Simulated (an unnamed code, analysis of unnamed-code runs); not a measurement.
# SrMgF4 (Cmc2_1): V_F (site 2), q = +1

One charge state (+1) of a vacancy in SrMgF4 (Cmc2_1), run in a cell of 24 host atoms with 1 F taken out.

Program: the unnamed code. Level of theory: plane-wave PAW DFT, PBEsol; relaxation and single points of a defect supercell at fixed charge in a uniform background. Results are calculated unless marked as measured.

### Step 1. Set-up

The cell holds 23 atoms: 4 Sr, 4 Mg and 15 F. Its edges and angles: a = 7.859 Å, b = 5.605 Å, c = 7.503 Å, α = 90.0°, β = 105.2°, γ = 90.0°. It derives from SrMgF4 (space group Cmc2_1). Nearest the centre at fractional (0.419, 0.192, 0.677): Mg4 at 1.96 Å, Sr2 at 2.48 Å, Sr13 at 2.48 Å, F9 at 2.75 Å, F6 at 2.78 Å, F8 at 2.79 Å, F20 at 2.79 Å, F11 at 2.85 Å. The cell carries charge +1.

Coordinates:

```xyz
23
Lattice="7.8591 0.0000 0.0000 0.0000 0.0000 -5.6054 -1.9648 7.2410 0.0000" Properties=species:S:1:pos:R:3 pbc="T T T"
Sr    1.9648    2.3139   -5.3852
Sr    0.0000    4.9270   -2.5825
Mg    0.0000    1.2163   -2.2706
Mg    1.9648    6.0247   -5.0733
F     0.0000    2.3372   -3.8780
F     1.9648    6.7305   -3.1747
F     0.0000    0.5104   -0.3720
F     0.0000    2.9273   -1.1927
F     1.9648    4.3137   -3.9954
F     1.9648    1.2430   -2.1316
F     0.0000    5.9980   -4.9343
Sr    5.8943    2.3139   -5.3852
Sr    3.9295    4.9270   -2.5825
Mg    3.9295    1.2163   -2.2706
Mg    5.8943    6.0247   -5.0733
F     3.9295    2.3372   -3.8780
F     5.8943    4.9038   -1.0753
F     5.8943    6.7305   -3.1747
F     3.9295    0.5104   -0.3720
F     3.9295    2.9273   -1.1927
F     5.8943    4.3137   -3.9954
F     5.8943    1.2430   -2.1316
F     3.9295    5.9980   -4.9343
```

The host's dielectric constants go in as inputs: (2.24, 2.16, 2.21) for the electrons alone, (7.57, 17.43, 8.17) with the ions, from a response run on this crystal (DFPT, PBEsol) at that run's own cell.

The cell's shortest repeat is 5.6 Å.

### Step 2. Geometry, PBEsol

Each atom starts 0.08 Å or so off its site in a random direction. Forces are taken at the zone centre alone. The cell holds 1 electron fewer than the neutral one, with a uniform background that keeps it neutral on the whole.

Input file qp1.relax_smeared/input.yaml:

```yaml
crystal:
  lattice:
    - [3.92954106, 0.0, 0.0]
    - [0.0, 0.0, -5.60544369]
    - [-1.96477053, 7.24098905, 0.0]
  atoms:
    - { symbol: Sr, position: [0.6597808, 0.96071774, 0.3195616] }
    - { symbol: Sr, position: [0.3402192, 0.46071774, 0.6804384] }
    - { symbol: Mg, position: [0.08398642, 0.40507469, 0.16797285] }
    - { symbol: Mg, position: [0.91601358, 0.90507469, 0.83202715] }
    - { symbol: F, position: [0.16138358, 0.69183179, 0.32276715] }
    - { symbol: F, position: [0.83861642, 0.19183179, 0.67723285] }
    - { symbol: F, position: [0.9647531, 0.56635688, 0.9295062] }
    - { symbol: F, position: [0.0352469, 0.06635688, 0.0704938] }
    - { symbol: F, position: [0.20213453, 0.21277222, 0.40426906] }
    - { symbol: F, position: [0.79786547, 0.71277222, 0.59573094] }
    - { symbol: F, position: [0.58582825, 0.38026568, 0.1716565] }
    - { symbol: F, position: [0.41417175, 0.88026568, 0.8283435] }
  supercell: [2, 1, 1]
  defects: [{ vacancy: 5 }]
total_charge: 1
basis:
  ecutwfc: 420
  xc_grid: 2
hamiltonian:
  xc: pbesol
kpoints:
  mp_grid: { grid: [1, 1, 1] }
scf:
  occupations: { method: fermi_dirac, width: 0.01 }
  max_iter: 80
output:
  forces: true
  charged_corrections: { epsilon: [2.24, 2.16, 2.21], static_epsilon: [7.57, 17.43, 8.17] }
relax:
  f_tol: 0.01
  max_steps: 80
  random_displacement: { amplitude: 0.08, seed: 7 }
checkpoint:
  write: "../qp1.relax_smeared.run"
  compress: false
  write_wavefunctions: true
  write_every: 100000
```

Run with:

```
$ dft run input.yaml --threads 4 --pin off --max-ram 7536MiB --backend cpu --events-out ev --progress --plain --runs-dir out
```

Numbers of over 12 decimals in the logs are rounded to 6 here.

What it wrote:

```text
[... repeated set-up lines and file paths are left out, and long positions are rounded to six places ...]
Engine: dft, x86_64-unknown-linux-gnu
Pseudopotentials: kind: paw
Pseudopotential: Sr, paw, valence charge 10, recommended cutoff 420 eV (normal), Sr.paw
Pseudopotential: Mg, paw, valence charge 10, recommended cutoff 420 eV (normal), Mg.paw
Pseudopotential: F, paw, valence charge 7, recommended cutoff 420 eV (normal), F.paw
Functional definition: PBEsol
  exchange = pbesol_x
  correlation = pbesol_c
Crystal: 23 atoms, lattice volume = 318.992 Å³
Basis set: ecut = 420 eV, 6245 PW (Γ), exchange–correlation on 108×80×108 points (8 copies of the dense FFT grid, shifted against one another)
Bands: 115, of which v1, the nominal top of the filled ones, is band 92 counted from 1 (91 counted from 0)
Symmetry: 1 space group operations
k-points: 1
Non-local potential: Sr, projectors of the file, l = 0: 3, l = 1: 2, l = 2: 2
Non-local potential: Mg, projectors of the file, l = 0: 3, l = 1: 2, l = 2: 1
Non-local potential: F, projectors of the file, l = 0: 2, l = 1: 2, l = 2: 1
PAW form: soft (Blöchl's): semilocal exchange-correlation on the pseudo side does not see the compensation charge
PAW frozen core: Sr, regenerated for the run's functional, and the local potential with it (the file was generated under x = pbe(κ = 0.804, μ = 0.219515), c = pbe(β = 0.066725))
PAW frozen core: Mg, regenerated for the run's functional, and the local potential with it (the file was generated under x = pbe(κ = 0.804, μ = 0.219515), c = pbe(β = 0.066725))
PAW frozen core: F, regenerated for the run's functional, and the local potential with it (the file was generated under x = pbe(κ = 0.804, μ = 0.219515), c = pbe(β = 0.066725))
PAW one-centre angular grid: Sr, 110 points (default); XC on 64 Gauss nodes
PAW one-centre angular grid: Mg, 110 points (default); XC on 64 Gauss nodes
PAW one-centre angular grid: F, 110 points (default); XC on 64 Gauss nodes
Initial density: superposition of atomic densities (neutral atoms scaled as one to the charged cell's electrons: chi_scale 0, normalization atom), corrected by the library's trained network
Initial wavefunctions: pseudopotential atomic-orbital guess
Functional: x = pbesol(κ = 0.804, μ = 0.123457), c = pbesol(β = 0.046)
SCF iter   1: F=—  HF=-33671.389077 eV  |F-HF|=—  |Δ(HF+E_count)|=         —  Δρ=1.21e-2  dr2=1.58e0  ethr=1.77e-3  ⟨swp⟩=8.0  Hψ=573  notcnv=0
preconditioner: auto → Resta (q_TF=auto, 2.489 Å⁻¹)  ε∞=3.2  [insulator: Δε(μ)=4.971 eV  Ē_g=16.962 eV  σ=0.010 eV  W_gap=1.00  n_scr=86 (ndim 8)  ℏωp=24.9 eV  f_vac=0.095  D(μ)=0.00/eV (n_scr^D=0)  ε∞_Penn≈3.2]
SCF iter   2: F=—  HF=-33671.020758 eV  |F-HF|=—  |Δ(HF+E_count)|=   3.68e-1  Δρ=7.08e-3  dr2=6.28e-1  ethr=8.60e-4  ⟨swp⟩=3.0  Hψ=139  notcnv=0  defer=18
SCF iter   3: F=—  HF=-33670.858362 eV  |F-HF|=—  |Δ(HF+E_count)|=   1.62e-1  Δρ=7.90e-3  dr2=1.61e-1  ethr=3.41e-4  ⟨swp⟩=4.0  Hψ=195  notcnv=0  defer=18
SCF iter   4: F=—  HF=-33670.829163 eV  |F-HF|=—  |Δ(HF+E_count)|=   2.92e-2  Δρ=1.30e-3  dr2=6.60e-3  ethr=8.74e-5  ⟨swp⟩=3.0  Hψ=184  notcnv=0  defer=18
SCF iter   5: F=—  HF=-33670.835230 eV  |F-HF|=—  |Δ(HF+E_count)|=   6.07e-3  Δρ=5.27e-4  dr2=6.31e-4  ethr=3.59e-6  ⟨swp⟩=4.0  Hψ=184  notcnv=0  defer=18
SCF iter   6: F=—  HF=-33670.835782 eV  |F-HF|=—  |Δ(HF+E_count)|=   5.52e-4  Δρ=3.32e-4  dr2=2.18e-4  ethr=3.43e-7  ⟨swp⟩=3.0  Hψ=176  notcnv=0  defer=18
SCF iter   7: F=—  HF=-33670.835839 eV  |F-HF|=—  |Δ(HF+E_count)|=   5.63e-5  Δρ=4.76e-5  dr2=1.00e-5  ethr=1.19e-7  ⟨swp⟩=2.0  Hψ=174  notcnv=0  defer=18
SCF iter   8: F=-33670.835870 eV  HF=-33670.835868 eV  |F-HF|=2.26e-6  |Δ(HF+E_count)|=   2.93e-5  Δρ=1.95e-5  dr2=1.27e-6  ethr=1.36e-9  ⟨swp⟩=5.0  Hψ=447  notcnv=0
SCF 1 converged in 8 iterations: F = -33670.835870 eV  dr2 = 1.27e-6
  greatest PAW one-centre occupation: 1.000 electrons in one spin orbital (limit 2), on the Mg atom at site 14 (counted from 0), in its partial waves of l = 0
relax step   1: F+E_penalty+E_count = -33670.83587014 eV  Δ(F+E_penalty+E_count) = +0.000e0 eV  max|allowed force component| = 2.336e0 eV/Å  Δτ_max = 0.0000 Å  (8 SCF iters, dr2 threshold 2.50e-6 eV, accepted)
[... the SCF cycles and remarks between the steps are left out from here to the last step ...]
relax step   2: F+E_penalty+E_count = -33672.15774313 eV  Δ(F+E_penalty+E_count) = -1.322e0 eV  max|allowed force component| = 1.262e0 eV/Å  Δτ_max = 0.1985 Å  (7 SCF iters, dr2 threshold 1.00e-4 eV, accepted)
relax step   3: F+E_penalty+E_count = -33672.76303881 eV  Δ(F+E_penalty+E_count) = -6.053e-1 eV  max|allowed force component| = 6.490e-1 eV/Å  Δτ_max = 0.2000 Å  (7 SCF iters, dr2 threshold 9.95e-5 eV, accepted)
relax step   4: F+E_penalty+E_count = -33672.92091758 eV  Δ(F+E_penalty+E_count) = -1.579e-1 eV  max|allowed force component| = 2.392e-1 eV/Å  Δτ_max = 0.2000 Å  (7 SCF iters, dr2 threshold 1.00e-4 eV, accepted)
relax step   5: F+E_penalty+E_count = -33672.95390934 eV  Δ(F+E_penalty+E_count) = -3.299e-2 eV  max|allowed force component| = 6.226e-2 eV/Å  Δτ_max = 0.0962 Å  (6 SCF iters, dr2 threshold 7.77e-6 eV, accepted)
relax step   6: F+E_penalty+E_count = -33672.95509008 eV  Δ(F+E_penalty+E_count) = -1.181e-3 eV  max|allowed force component| = 5.150e-2 eV/Å  Δτ_max = 0.0736 Å  (7 SCF iters, dr2 threshold 2.63e-7 eV, accepted)
relax step   7: F+E_penalty+E_count = -33672.95714089 eV  Δ(F+E_penalty+E_count) = -2.051e-3 eV  max|allowed force component| = 5.584e-3 eV/Å  Δτ_max = 0.0337 Å  (7 SCF iters, dr2 threshold 1.80e-7 eV, accepted)
relax step   8: F+E_penalty+E_count = -33672.95714091 eV  Δ(F+E_penalty+E_count) = -1.274e-8 eV  max|allowed force component| = 5.575e-3 eV/Å  Δτ_max = 0.0000 Å  (2 SCF iters, accepted)
SCF iter   1: F=—  HF=-33672.957232 eV  |F-HF|=—  |Δ(HF+E_count)|=         —  Δρ=5.56e-4  dr2=4.24e-4  ethr=3.61e-6  ⟨swp⟩=6.0  Hψ=307  notcnv=0  defer=18
SCF iter   2: F=—  HF=-33672.957153 eV  |F-HF|=—  |Δ(HF+E_count)|=   7.99e-5  Δρ=2.67e-4  dr2=9.73e-5  ethr=2.30e-7  ⟨swp⟩=2.0  Hψ=211  notcnv=0  defer=18
SCF iter   3: F=—  HF=-33672.957186 eV  |F-HF|=—  |Δ(HF+E_count)|=   3.32e-5  Δρ=4.76e-5  dr2=4.72e-6  ethr=5.29e-8  ⟨swp⟩=2.0  Hψ=176  notcnv=0  defer=18
SCF iter   4: F=—  HF=-33672.957186 eV  |F-HF|=—  |Δ(HF+E_count)|=   4.43e-7  Δρ=2.65e-5  dr2=1.36e-6  ethr=2.57e-9  ⟨swp⟩=2.0  Hψ=169  notcnv=0  defer=18
SCF iter   5: F=-33672.957186 eV  HF=-33672.957186 eV  |F-HF|=3.78e-8  |Δ(HF+E_count)|=   9.02e-8  Δρ=4.38e-6  dr2=5.86e-8  ethr=5.43e-11  ⟨swp⟩=4.0  Hψ=457  notcnv=0
SCF 9 converged in 5 iterations: F = -33672.957186 eV  dr2 = 5.86e-8
relax step   9: F+E_penalty+E_count = -33672.95718614 eV  Δ(F+E_penalty+E_count) = -4.524e-5 eV  max|allowed force component| = 8.594e-3 eV/Å  Δτ_max = 0.0105 Å  (5 SCF iters, accepted)
NSCF: frozen V_eff on 1 k-points
the band table was solved once a step of the walk had ended and its energy, with any forces and stress, was formed, with the checks that follow a solve (554 applications of the Hamiltonian). They found nothing against the state; [...]
SCF converged after 5 iterations
Free energy (F): -33672.957186 eV
Harris-Foulkes:  -33672.957186 eV  (|F-HF|=3.78e-8)
Internal energy: -33672.957186 eV  (E = F + TS)
E sigma→0 (E₀):  -33672.957186 eV
Fermi energy:    5.966493 eV
--- Per-component energies (eV) ---
  E_band       = -2173.127557
  E_kinetic    = 4388.383977
  E_local      = -18490.028207  (includes V_loc(G=0)·N_el)
  E_nonlocal   = 2301.184379
  E_hartree    = 6604.399186
  E_xc         = -1984.895551
  E_vxc        = -2321.413627  (∫ρ·V_xc dr)
  E_paw        = -14607.857278  (= ΣΔE_a)
  E_vpaw       = -1260.082871  (= ΣTr[D̂ρ^β])
  E_aug_tail   = 0.030484  (compensation charges beyond the density's cutoff)
  E_ewald      = -11885.583654
  E_core_change = 1.409478  (= ΣΔE_core)
  E_smearing   = -0.000000  (= −TS)
  E_closure    = 0.000000  (closes the sum)
  E_deformation_potential = 14.055345  (in the stress; not in F)
  Σ components = -33672.957186   (vs F -33672.957186, Δ=0.00e0)
--- Forces (eV/Å), atoms counted from 1 ---
  atom   1  Sr     0.00412641    -0.00506245     0.00539567
  atom   2  Sr    -0.00412979     0.00555131    -0.00762795
  atom   3  Mg    -0.00007754    -0.00416057    -0.00387410
  atom   4  Mg    -0.00423580     0.00369558     0.00218148
  atom   5  F     -0.00027239     0.00068093     0.00363425
  atom   6  F      0.00431733    -0.00416607     0.00066021
  atom   7  F     -0.00131378    -0.00065066    -0.00336554
  atom   8  F      0.00041901    -0.00189273     0.00115338
  atom   9  F      0.00278198     0.00289333     0.00068963
  atom  10  F     -0.00132710     0.00110818     0.00058277
  atom  11  F      0.00043547    -0.00218467     0.00046361
  atom  12  Sr    -0.00369061     0.00080104     0.00735576
  atom  13  Sr     0.00859017    -0.00095018    -0.00664395
  atom  14  Mg    -0.00182362     0.00058684    -0.00115632
  atom  15  Mg     0.00448964    -0.00000746     0.00573799
  atom  16  F      0.00141017     0.00234819     0.00048777
  atom  17  F     -0.00394634    -0.00263335    -0.00031818
  atom  18  F     -0.00460044     0.00134923     0.00207737
  atom  19  F      0.00251067    -0.00025441    -0.00205466
  atom  20  F      0.00326086     0.00512642    -0.00304760
  atom  21  F     -0.00550319    -0.00138408     0.00088591
  atom  22  F     -0.00094822    -0.00006402    -0.00223681
  atom  23  F     -0.00054955    -0.00060467    -0.00075948
  max |Σ_I F_I| component: 2.21e-4 eV/Å
--- Charged-cell corrections in eV (Makov–Payne, q = +1.000 e, ε = [7.570, 17.430, 8.170]) ---
  F (periodic)     = -33672.957186  (uncorrected; the corrections below are reported, never added to it)
  E_corr1          = +0.280866  (monopole, q²α_M/2ε̄L, of the cell on which ε is isotropic)
  F Makov-Payne    = -33672.676320  (F + E_corr1; no measured alignment; for a localised charge, not one spread in a band: unchecked)
  no potential alignment in this run, which stands beside a crystal: run the host's input off dft write-host-input, and read the two finished runs by dft place-levels (neither reads a slab, a wire or a sheet, whose cell leaves a vacuum)
--- Band table (eV) ---
  k-point 0: bands = ["-67.8890", "-67.3440", "-67.3074", "-67.1754", [... 107 left out ...] "14.2328", "14.4150", "14.5007", "14.6926"]
--- Relaxed structure (9 steps of the walk, 9 accepted, 0 SCFs on fresh bases) ---
  F+E_penalty+E_count = -33672.95718614 eV   max|allowed force component| = 8.594e-3 eV/Å
  atoms:
    - { symbol: Sr, position: [0.320465, 0.938905, 0.291194] }
    - { symbol: Sr, position: [0.156009, 0.487918, 0.666838] }
    - { symbol: Mg, position: [0.041591, 0.408286, 0.162918] }
    - { symbol: Mg, position: [0.467358, 0.861416, 0.857228] }
    - { symbol: F, position: [0.075187, 0.685490, 0.325235] }
    - { symbol: F, position: [0.489849, 0.513794, 0.900400] }
    - { symbol: F, position: [0.017267, 0.066929, 0.081671] }
    - { symbol: F, position: [0.138205, 0.217217, 0.417297] }
    - { symbol: F, position: [0.396379, 0.751093, 0.598530] }
    - { symbol: F, position: [0.285552, 0.399665, 0.137445] }
    - { symbol: F, position: [0.217536, 0.878823, 0.851730] }
    - { symbol: Sr, position: [0.835326, 0.972366, 0.325958] }
    - { symbol: Sr, position: [0.678747, 0.488579, 0.658146] }
    - { symbol: Mg, position: [0.540626, 0.392421, 0.163495] }
    - { symbol: Mg, position: [0.956722, 0.922073, 0.839213] }
    - { symbol: F, position: [0.585292, 0.682410, 0.313336] }
    - { symbol: F, position: [0.924177, 0.205019, 0.677781] }
    - { symbol: F, position: [0.964220, 0.577889, 0.924001] }
    - { symbol: F, position: [0.522144, 0.052672, 0.076080] }
    - { symbol: F, position: [0.575047, 0.210765, 0.411632] }
    - { symbol: F, position: [0.902275, 0.739408, 0.598161] }
    - { symbol: F, position: [0.796180, 0.370036, 0.185785] }
    - { symbol: F, position: [0.699959, 0.906201, 0.824398] }
```

Elapsed: 9.9 s, on 4 threads of Intel Xeon Platinum 8259CL at 2.50GHz (Skylake/Cascade Lake), shared host; peak memory 0.6 GiB; 31 s of CPU time.

The steps of the relaxation:

| step | energy less that of the first step (eV) | largest force component (eV/Å) |
| --- | --- | --- |
| 1 | 0.0000 | 2.3362 |
| 2 | -1.3219 | 1.2616 |
| 3 | -1.9272 | 0.6490 |
| 4 | -2.0850 | 0.2392 |
| 5 | -2.1180 | 0.0623 |
| 6 | -2.1192 | 0.0515 |
| 7 | -2.1213 | 0.0056 |
| 8 | -2.1213 | 0.0056 |
| 9 | -2.1213 | 0.0086 |

The atoms that moved most (Å, from the sites as typed, ahead of the random displacement, the mean shift of all atoms taken out):

| atom | dx | dy | dz | length |
| --- | --- | --- | --- | --- |
| F6 | 0.111 | -0.200 | 0.308 | 0.383 |
| Mg4 | 0.019 | 0.193 | 0.258 | 0.323 |
| F8 | 0.261 | 0.105 | -0.012 | 0.282 |
| F10 | 0.005 | -0.237 | -0.096 | 0.256 |
| Sr1 | -0.023 | -0.195 | 0.135 | 0.238 |
| F20 | -0.224 | 0.064 | 0.024 | 0.234 |
| Sr13 | 0.107 | -0.151 | -0.143 | 0.234 |
| F9 | -0.030 | 0.031 | -0.202 | 0.206 |

The relaxed structure:

```xyz
23
Lattice="7.8591 0.0000 0.0000 0.0000 0.0000 -5.6054 -1.9648 7.2410 0.0000" Properties=species:S:1:pos:R:3 pbc="T T T"
Sr    1.9464    2.1085   -5.2630
Sr   -0.0841    4.8286   -2.7350
Mg    0.0068    1.1797   -2.2886
Mg    1.9887    6.2072   -4.8286
F    -0.0481    2.3550   -3.8425
F     2.0807    6.5198   -2.8800
F    -0.0248    0.5914   -0.3752
F     0.2663    3.0216   -1.2176
F     1.9392    4.3340   -4.2102
F     1.9741    0.9952   -2.2403
F     0.0362    6.1674   -4.9262
Sr    5.9245    2.3603   -5.4505
Sr    4.0412    4.7656   -2.7387
Mg    3.9276    1.1839   -2.1997
Mg    5.8701    6.0767   -5.1686
F     3.9842    2.2689   -3.8252
F     5.9315    4.9078   -1.1492
F     5.7624    6.6907   -3.2393
F     3.9541    0.5509   -0.2952
F     3.7106    2.9806   -1.1814
F     5.9158    4.3313   -4.1447
F     5.8922    1.3453   -2.0742
F     3.8813    5.9695   -5.0797
```

The largest force component ends at 0.0086 eV/Å, within the tolerance of 0.01 eV/Å. The energy fell by 2.12 eV, counted from the randomly displaced start.

Neighbours of the ideal centre at the end:

| atom | distance (Å) |
| --- | --- |
| Mg4 | 2.265 |
| F6 | 2.425 |
| F9 | 2.536 |
| F8 | 2.539 |
| F20 | 2.600 |
| Sr2 | 2.638 |
| Sr13 | 2.664 |
| F23 | 2.715 |

(Part 1 of 2 ends here.)

[Logs are printed without paths, hosts, clocks, repeated set-up lines and the standing remarks that a program may print on its own settings, such as how far it seeks lower states.]

[Hosts, paths, dates, database ids (printed as entryN), source tags and the programs' standing remarks are cut or masked in the printed files.]

[A defect's name tells the site on which it was built; relaxed atoms can leave that site.]

[For some hosts the program warned that the k-mesh of the response run may be too coarse for force constants and the static dielectric constant; such warnings are not shown here.]
